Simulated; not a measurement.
# Band gap of PtSe2 (layers cut from the bulk crystal) from density functionals to GW

Wanted: a ladder of band gaps for PtSe2 (layers cut from the bulk crystal), from density functionals to G0W0.

Main program and level: unnamed code; density functionals, hybrids and G0W0, plane waves, PAW.

Most raw output is cut from this account.

In doubt: masses and optical values from hybrid runs of this build are listed as unsure (step 6), which bears on the screening that GW takes from such a start.

## (1) Set-up

The cell holds 6 atoms: 4 Se and 2 Pt. Its edges and angles: a = 3.737 Å, b = 3.737 Å, c = 38.200 Å, α = 90.0°, β = 90.0°, γ = 120.0°. It derives from PtSe2. Regions: layer 1, 3 atoms (2 Se and 1 Pt); layer 2, 3 atoms (2 Se and 1 Pt). Vacuum lies along c.

The structure was relaxed with PBE-D3(BJ). At the settings of the band run the largest force is still 0.12 eV/Å. The runs that relaxed it are not among those shown. Spin-orbit coupling is left out unless a step names it. The default PAW set here is soft_2. Its files were made with PBE. The Coulomb interaction is cut off across the vacuum.

## (2) PBE on the 6×6×1 mesh

Levels along a band path and on the mesh show where this functional puts the band edges.

This step: DFT, PBE, plane waves, PAW.

input.yaml reads:

```yaml
crystal:
  lattice:
    - [3.7370364377, 0.0, 0.0]
    - [-1.8685182188, 3.2363684899, 0.0]
    - [0.0, 0.0, 38.2]
  atoms:
    - { symbol: Se, position: [0.6666666667, 0.3333333333, 0.4017085392] }
    - { symbol: Pt, position: [0.0, 0.0, 0.4363005368] }
    - { symbol: Se, position: [0.3333333333, 0.6666666667, 0.4699591123] }
    - { symbol: Se, position: [0.6666666667, 0.3333333333, 0.5300408877] }
    - { symbol: Pt, position: [0.0, 0.0, 0.5636994632] }
    - { symbol: Se, position: [0.3333333333, 0.6666666667, 0.5982914608] }
  periodic: [true, true, false]
kpoints:
  mp_grid: { grid: [6, 6, 1] }
  band_path:
    path:
      - [0, 0, 0]
      - [0.5, 0, 0]
      - [0.3333333333333, 0.3333333333333, 0]
      - [0, 0, 0]
    npoints: 10
hamiltonian:
  xc: pbe
scf:
  occupations: { method: fermi_dirac, width: 0.02 }
  n_extra_bands: 6
output:
  eigenvalues: true
  forces: true
  stress: true
  write_density: true
  write_potential: true
  elf: true
  volumetric_format: npy
```

Started as:

```bash
dft run input.yaml --threads 3 --pin off --max-ram 92160MiB --backend cuda --events-out ev --progress --plain --runs-dir out --devices 1 --max-vram 13GiB
```

Elapsed: 6.5 s, on 1 × NVIDIA H100 80GB HBM3 (shared by 6 runs) with 3 threads of AMD EPYC 7R13 (Zen 3), shared host; peak memory 1.1 GiB.

This step gave:

```
filled bands                    : 50
gap                             : 0.2183 eV
valence top at                  : k = (0.100, 0.000, 0.000)
conduction bottom at            : k = (0.250, 0.000, 0.000)
least direct gap                : 0.7882 eV
cell height                     : 38.2 Å
thickness between outer atoms   : 7.509 Å
ionisation potential (top face) : 4.778 eV
electron affinity (top face)    : 4.559 eV
```

Over mesh and path the gap is 0.218 eV, from k = (0.100, 0.000, 0.000) to k = (0.250, 0.000, 0.000). The least direct gap found is 0.788 eV, at k = (0.100, 0.100, 0.000). The program's warnings for this run: xc potential rough in thin density.

## (3) PBE+SOC on the 6×6×1 mesh

This run has two-component orbitals with spin-orbit coupling.

This step: DFT, PBE with spin-orbit coupling, plane waves, PAW.

input.yaml, the sections that differ from step 2:

```yaml
kpoints:
  mp_grid: { grid: [6, 6, 1] }
  band_path:
    path:
      - [0.0, 0.0, 0.0]
      - [0.5, 0.0, 0.0]
      - [0.3333333333, 0.3333333333, 0.0]
      - [0.1, 0.0, 0.0]
      - [0.25, 0.0, 0.0]
      - [0.1, 0.1, 0.0]
    npoints: 1
scf:
  occupations: { method: fermi_dirac, width: 0.02 }
  n_extra_bands: 12
magnetization:
  noncollinear: true
  spin_orbit: true
output:
  eigenvalues: true
  forces: true
  stress: true
# crystal, hamiltonian: as in step 2
```

Run time: 11 s. Hardware: 1 × NVIDIA H100 80GB HBM3 (shared by 6 runs) with 3 threads; peak memory 1.3 GiB.

Numbers from this step:

| Item | Value |
| --- | --- |
| gap | 0.2302 eV |
| valence top at | k = (0.100, 0.000, 0.000) |
| conduction bottom at | k = (0.250, 0.000, 0.000) |
| least direct gap | 0.7760 eV |
| cell height | 38.2 Å |
| thickness between outer atoms | 7.509 Å |
| ionisation potential (top face) | 4.756 eV |
| electron affinity (top face) | 4.526 eV |

Over mesh and listed points the gap is 0.230 eV, from k = (0.100, 0.000, 0.000) to k = (0.250, 0.000, 0.000). The least direct gap found is 0.776 eV, at k = (0.100, 0.100, 0.000). PBE+SOC against PBE: 0.230 − 0.218 = +0.012 eV, with the same mesh, set of files (read in its fully relativistic form for the spin-orbit run) and cutoff, and both edges at the same k points. The spin-orbit run sees mesh and listed points alone, so its gap is an upper bound: the coupling can move an edge off these points, and the change over the zone, its sign included where it is small, is not known.

## (4) HSE06 on the 6×6×1 mesh

HSE06 mixes in a quarter of exact exchange at short range.

This step: DFT, HSE06, plane waves, PAW.

Changes to input.yaml since step 3:

```diff
@@ -25,12 +25,7 @@
 hamiltonian:
-  xc: pbe
+  xc: hse06
 scf:
-  occupations: { method: fermi_dirac, width: 0.02 }
-  n_extra_bands: 12
-magnetization:
-  noncollinear: true
-  spin_orbit: true
+  occupations: { method: fixed }
+  n_extra_bands: 6
 output:
   eigenvalues: true
-  forces: true
-  stress: true
```

The job ended after 47 s (1 × NVIDIA H100 80GB HBM3 (shared by 6 runs) with 3 threads; peak memory 2 GiB; 75 s of CPU time).

Numbers from this step:

* gap: 0.6142 eV
* valence top at: k = (0.100, 0.000, 0.000)
* conduction bottom at: k = (0.250, 0.000, 0.000)
* least direct gap: 1.238 eV
* ionisation potential (top face): 5.109 eV
* electron affinity (top face): 4.495 eV
* exact-exchange fraction: 0.25

Over mesh and listed points the gap is 0.614 eV, from k = (0.100, 0.000, 0.000) to k = (0.250, 0.000, 0.000). The least direct gap found is 1.238 eV, at k = (0.100, 0.100, 0.000). On the 6×6×1 mesh alone the same run gives 1.043 eV, so that mesh misses an edge of HSE06: 1.043 − 0.614 = +0.429 eV. HSE06 against PBE: 0.614 − 0.218 = +0.396 eV. The runs also differ in occupations, so how much of this comes from the functional alone is not known.

## (5) G0W0@PBE, 6×6×1 mesh, 614 empty bands, screening to 70 eV

G0W0 replaces the xc potential by a self-energy built once from the orbitals of the start. Levels are corrected in the window of bands that the input names, at points of the mesh.

This step: G0W0 on PBE, plane waves, PAW.

Changes to input.yaml since step 4:

```diff
@@ -15,17 +15,12 @@
   mp_grid: { grid: [6, 6, 1] }
-  band_path:
-    path:
-      - [0.0, 0.0, 0.0]
-      - [0.5, 0.0, 0.0]
-      - [0.3333333333, 0.3333333333, 0.0]
-      - [0.1, 0.0, 0.0]
-      - [0.25, 0.0, 0.0]
-      - [0.1, 0.1, 0.0]
-    npoints: 1
 hamiltonian:
-  xc: hse06
+  xc: pbe
 scf:
   occupations: { method: fixed }
-  n_extra_bands: 6
-output:
-  eigenvalues: true
+  convergence: { dr2_threshold: 1.0e-10 }
+gw:
+  n_empty_bands: 614
+  ecut_chi: 70.0
+  qp_bands: [v2, c2]
+  qp_kpoints: band_edges
+  screening: { model: contour_deformation }
```

Elapsed: 54 s, on 1 × NVIDIA H100 80GB HBM3 (shared by 6 runs) with 3 threads; peak memory 2.5 GiB.

Numbers from this step:

```yaml
bands_summed: 664
plane_waves_in_the_screening_matrix: 671
g0w0_gap_over_the_corrected_points: 1.215 eV
k_of_the_valence_top: 0, 0, 0
k_of_the_conduction_bottom: 0.3333, 0.3333, 0
starting_gap_on_the_mesh: 0.6607 eV
z_at_the_valence_top: 0.7265
z_at_the_conduction_bottom: 0.7194
least_direct_g0w0_gap_over_the_corrected_points: 1.664 eV
```

Over 6 of 7 irreducible mesh points the G0W0 gap is 1.215 eV, from k = Γ to k = (0.333, 0.333, 0.000). The PBE gap of this run on the mesh is 0.661 eV. The two states that bound the G0W0 gap lie that far apart at the start, so the correction of the gap is 1.215 − 0.661 = +0.554 eV. The program's warnings for this run: eigensolver not converged.

## (6) G0W0@HSE06, 6×6×1 mesh, 285 empty bands, screening to 42 eV

This step: G0W0 on HSE06, plane waves, PAW.

Changes to input.yaml since step 5:

```diff
@@ -16,9 +16,8 @@
 hamiltonian:
-  xc: pbe
+  xc: hse06
 scf:
   occupations: { method: fixed }
-  convergence: { dr2_threshold: 1.0e-10 }
 gw:
-  n_empty_bands: 614
-  ecut_chi: 70.0
+  n_empty_bands: 285
+  ecut_chi: 42
   qp_bands: [v2, c2]
```

The job ended after 97 s (1 × NVIDIA H100 80GB HBM3 (shared by 6 runs) with 3 threads; peak memory 2.7 GiB; 1.8 min of CPU time).

Numbers from this step:

| Item | Value |
| --- | --- |
| bands summed | 335 |
| plane waves in the screening matrix | 239 |
| G0W0 gap over the corrected points | 1.444 eV |
| k of the valence top | 0, 0, 0 |
| k of the conduction bottom | 0.3333, 0.3333, 0 |
| starting gap on the mesh | 1.043 eV |
| Z at the valence top | 0.7659 |
| Z at the conduction bottom | 0.7584 |
| least direct G0W0 gap over the corrected points | 1.941 eV |

Over 6 of 7 irreducible mesh points the G0W0 gap is 1.444 eV, from k = Γ to k = (0.333, 0.333, 0.000). The HSE06 gap of this run on the mesh is 1.043 eV. The two states that bound the G0W0 gap lie that far apart at the start, so the correction of the gap is 1.444 − 1.043 = +0.401 eV. G0W0@HSE06 against G0W0@PBE with 664 bands: 1.444 − 1.215 = +0.229 eV. The runs also differ in empty bands (614 and 285) and screening cutoff (eV) (70.0 and 42), so how much of this comes from the start alone is not known.

## (7) The ladder

Each gap is the least one over the points named; times are wall times on shared hosts, not benchmarks. A G0W0 time includes the run's own self-consistent start. Runs with listed points see these and the mesh alone, so an edge that moves elsewhere is missed. Rows marked * are further runs, not shown as steps, whose inputs differ from the G0W0 step on the same start in the columns given; solver thresholds can differ too.

```csv
level,mesh,"files, cutoff","bands summed, screening",points,gap (eV),valence top,conduction bottom,least direct gap (eV),time
PBE,6×6×1,"soft_2 PAW, 420 eV",-,mesh and path,0.218,"(0.100, 0.000, 0.000)","(0.250, 0.000, 0.000)",0.788,6.5 s
PBE+SOC,6×6×1,"soft_2 PAW, 420 eV",-,mesh and listed points,0.230,"(0.100, 0.000, 0.000)","(0.250, 0.000, 0.000)",0.776,11 s
HSE06,6×6×1,"soft_2 PAW, 420 eV",-,mesh and listed points,0.614,"(0.100, 0.000, 0.000)","(0.250, 0.000, 0.000)",1.238,47 s
G0W0@PBE*,6×6×1,"soft_2 PAW, 420 eV","295, 38 eV",6 of 7 irreducible mesh points,1.172,Γ,"(0.333, 0.333, 0.000)",1.634,29 s
G0W0@PBE,6×6×1,"soft_2 PAW, 420 eV","664, 70 eV",6 of 7 irreducible mesh points,1.215,Γ,"(0.333, 0.333, 0.000)",1.664,54 s
G0W0@HSE06,6×6×1,"soft_2 PAW, 420 eV","335, 42 eV",6 of 7 irreducible mesh points,1.444,Γ,"(0.333, 0.333, 0.000)",1.941,97 s
```

## (8) Results

```json
{
 "PBE, over mesh and path": "0.218 eV",
 "PBE+SOC, over mesh and listed points": "0.230 eV",
 "HSE06, over mesh and listed points": "0.614 eV",
 "G0W0@PBE (664 bands, 6×6×1), over 6 of 7 irreducible mesh points": "1.215 eV",
 "G0W0@HSE06, over 6 of 7 irreducible mesh points": "1.444 eV",
 "known limits": "finite bands, screening cutoff and k mesh; no spin-orbit coupling in G0W0; no spin polarisation; screening cutoff under 40 eV in some runs"
}
```

**Reading.** The rows run from 0.218 eV (PBE) to 1.444 eV (G0W0@HSE06). They differ in bands and screening cutoff of G0W0 and the points over which the gap was sought as well as in level, so only pairs that share these are like for like. PBE+SOC against PBE: 0.230 − 0.218 = +0.012 eV, with the same mesh, set of files (read in its fully relativistic form for the spin-orbit run) and cutoff, and both edges at the same k points. The spin-orbit run sees mesh and listed points alone, so its gap is an upper bound: the coupling can move an edge off these points, and the change over the zone, its sign included where it is small, is not known. G0W0@PBE (664 bands, 6×6×1) moves the gap of its own start on the mesh by 1.215 − 0.661 = +0.554 eV, between the same two levels. Over mesh and path, PBE puts the valence top at k = (0.100, 0.000, 0.000) and conduction bottom at k = (0.250, 0.000, 0.000), where no G0W0 correction was computed. The G0W0 gap over the whole zone is therefore not known from this run; at its settings it can only be equal to or under the 1.215 eV found, and no correction is carried over from another point. For the start itself the gap is 0.218 eV over mesh and path and 0.661 eV on the mesh of the G0W0 run, in runs that differ in occupations. G0W0@HSE06 moves the gap of its own start on the mesh by 1.444 − 1.043 = +0.401 eV, between the same two levels. Over mesh and listed points, HSE06 puts the valence top at k = (0.100, 0.000, 0.000) and conduction bottom at k = (0.250, 0.000, 0.000), where no G0W0 correction was computed. The G0W0 gap over the whole zone is therefore not known from this run; at its settings it can only be equal to or under the 1.444 eV found, and no correction is carried over from another point. For the start itself the gap is 0.614 eV over mesh and listed points and 1.043 eV on the mesh of the G0W0 run. What spin-orbit coupling does to the G0W0 levels was not computed, so no sum with the G0W0 gap is formed. For G0W0@PBE: from 295 bands and 38 eV to 664 bands and 70 eV the gap moves by 1.215 − 1.172 = +0.043 eV; bands and screening cutoff rise together, so their parts are not told apart. Two runs can't test a law of convergence, so the limit is not known. The other G0W0 rows are shown at one basis each (335 bands), so their distance from the limit is not known here. For G0W0@PBE (664 bands, 6×6×1): the program's warnings for this run: eigensolver not converged. The G0W0 runs are scalar-relativistic. The runs have no spin polarisation, and the cell holds Pt; whether a magnetic state lies lower is not shown here. Where d states form a band edge, one-shot GW is known to depend on its start; the orbital character of the edges was not analysed here. No pair of G0W0 runs that differ in the mesh alone is shown (6×6×1 is a supercell whose nearest images lie 22 Å apart), so the error from the mesh is not known here. G0W0 is shown with one set of atomic data (soft_2 PAW), so the error from the files is not known here. A screening cutoff under 40 eV is crude: G0W0@PBE with 295 bands at 38 eV.

[Paths, hosts, dates, memory and timing lines, banners, echoed tables and standing remarks are left out of the program output.]

[Logs are printed without paths, hosts, clocks, repeated set-up lines and the standing remarks that a program may print on its own settings, such as how far it seeks lower states.]

[Runs of the session that timed out or met a known fault of the program may be left out.]

[Cells called generated may have been cut or substituted from an entry of the Crystallography Open Database or the Materials Project.]

[Hosts, paths, dates, database ids (printed as entryN), source tags and the programs' standing remarks are cut or masked in the printed files.]
